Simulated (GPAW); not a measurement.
Consider CaCl2 (Fm-3m).

```
Ca Cl
1.0
     0.00000    3.35497    3.35497
     3.35497    0.00000    3.35497
     3.35497    3.35497    0.00000
Ca Cl
1 2
Direct
  0.00000 0.00000 0.00000
  0.75000 0.75000 0.75000
  0.25000 0.25000 0.25000
```

Absorber: atom 2, with 4 Ca at 2.91 Å (tetrahedral, site symmetry -43m). Method: GPAW, LDA, full core hole (charged cell), 12-atom cell with 6.7 Å between holes, 4×4×4 k points, dipole transitions, Gaussian full width 0.9 eV up to 4 eV, rising linearly to 3.5 eV at 25 eV.

Q: Predict the near-edge structure at the Cl K edge.

Main maxima up to 24 eV above the zero (height): 1.8 eV (2.62), 3.5 eV (1.51), 5.7 eV (1.12), 7.8 eV (1.27) and 18.3 eV (1.27). A K edge sees empty p states on the absorber. The total-energy difference plus the lowest empty eigenvalue puts the zero at 2827.41 eV. One term is added: -17.80 eV, since the hole is spin-paired here and a spin-polarised one costs that much less in the free atom (computed apart). The photon energy is then 2809.61 eV. The functional and the charged cell's background leave an error in such absolute values: in the free atom LDA prices this hole 9.7 eV below PBE (computed apart), and PBE is itself good to a few eV.

The Cl K spectrum (energy from the lowest empty level; intensity scaled to a mean of 1 over the first 20 eV):

| E (eV) | intensity |
| --- | --- |
| -2.0 | 0.00 |
| -1.5 | 0.00 |
| -1.0 | 0.00 |
| -0.5 | 0.01 |
| 0.0 | 0.10 |
| 0.5 | 0.44 |
| 1.0 | 0.85 |
| 1.5 | 2.08 |
| 2.0 | 2.43 |
| 2.5 | 1.14 |
| 3.0 | 1.07 |
| 3.5 | 1.51 |
| 4.0 | 1.02 |
| 4.5 | 0.61 |
| 5.0 | 0.75 |
| 5.5 | 1.09 |
| 6.0 | 1.03 |
| 6.5 | 0.89 |
| 7.0 | 1.03 |
| 7.5 | 1.22 |
| 8.0 | 1.25 |
| 8.5 | 1.05 |
| 9.0 | 0.83 |
| 9.5 | 0.77 |
| 10.0 | 0.75 |
| 10.5 | 0.70 |
| 11.0 | 0.63 |
| 11.5 | 0.57 |
| 12.0 | 0.56 |
| 12.5 | 0.62 |
| 13.0 | 0.72 |
| 13.5 | 0.80 |
| 14.0 | 0.82 |
| 14.5 | 0.83 |
| 15.0 | 0.87 |
| 15.5 | 0.94 |
| 16.0 | 1.03 |
| 16.5 | 1.11 |
| 17.0 | 1.17 |
| 17.5 | 1.22 |
| 18.0 | 1.26 |
| 18.5 | 1.26 |
| 19.0 | 1.23 |
| 19.5 | 1.14 |
| 20.0 | 1.05 |
| 20.5 | 0.98 |
| 21.0 | 0.95 |
| 21.5 | 0.95 |
| 22.0 | 0.96 |
| 22.5 | 0.97 |
| 23.0 | 0.97 |
| 23.5 | 0.94 |
| 24.0 | 0.90 |
| 24.5 | 0.85 |
| 25.0 | 0.79 |
| 25.5 | 0.75 |
| 26.0 | 0.73 |
| 26.5 | 0.73 |
| 27.0 | 0.74 |
| 27.5 | 0.76 |
| 28.0 | 0.79 |

The mesh is coarse (0.23 Å⁻¹ between points), so small maxima may be mesh ripples. Lifetime broadening is put in by hand, and intensities beyond about 20 eV depend on it and on the partial waves. The structure is a computed Materials Project entry and may be a hypothetical form.

Run times and hardware (GPAW, LDA, CaCl2, cutoff 430 eV), all on 4 MPI ranks of Intel Xeon Platinum 8488C (Sapphire Rapids), shared host:

| run | atoms | k-mesh | spectrum's k-mesh | empty bands | core hole | wall time |
| --- | --- | --- | --- | --- | --- | --- |
| SCF | 3 | 7×7×7 | – | – | – | 5.3 s |
| core-level spectrum | 12 | 3×3×3 | 4×4×4 | 182 | FCH | 91 s |

[Banner, clock and machine lines of the logs are left out without a mark of their own.]

[Logs are printed without paths, hosts, clocks, repeated set-up lines and the standing remarks that a program may print on its own settings, such as how far it seeks lower states.]

[Hosts, paths, dates, database ids (printed as entryN), source tags and the programs' standing remarks are cut or masked in the printed files.]

[Lists of maxima count a maximum above −3 eV only where it reaches 4 % of the highest in the window and stands out from its surroundings by 2 % of it (1.5 % where it reaches 55 %); shoulders and weaker maxima are passed over, and of the rest the first, up to two pre-edge ones and the few strongest are named.]
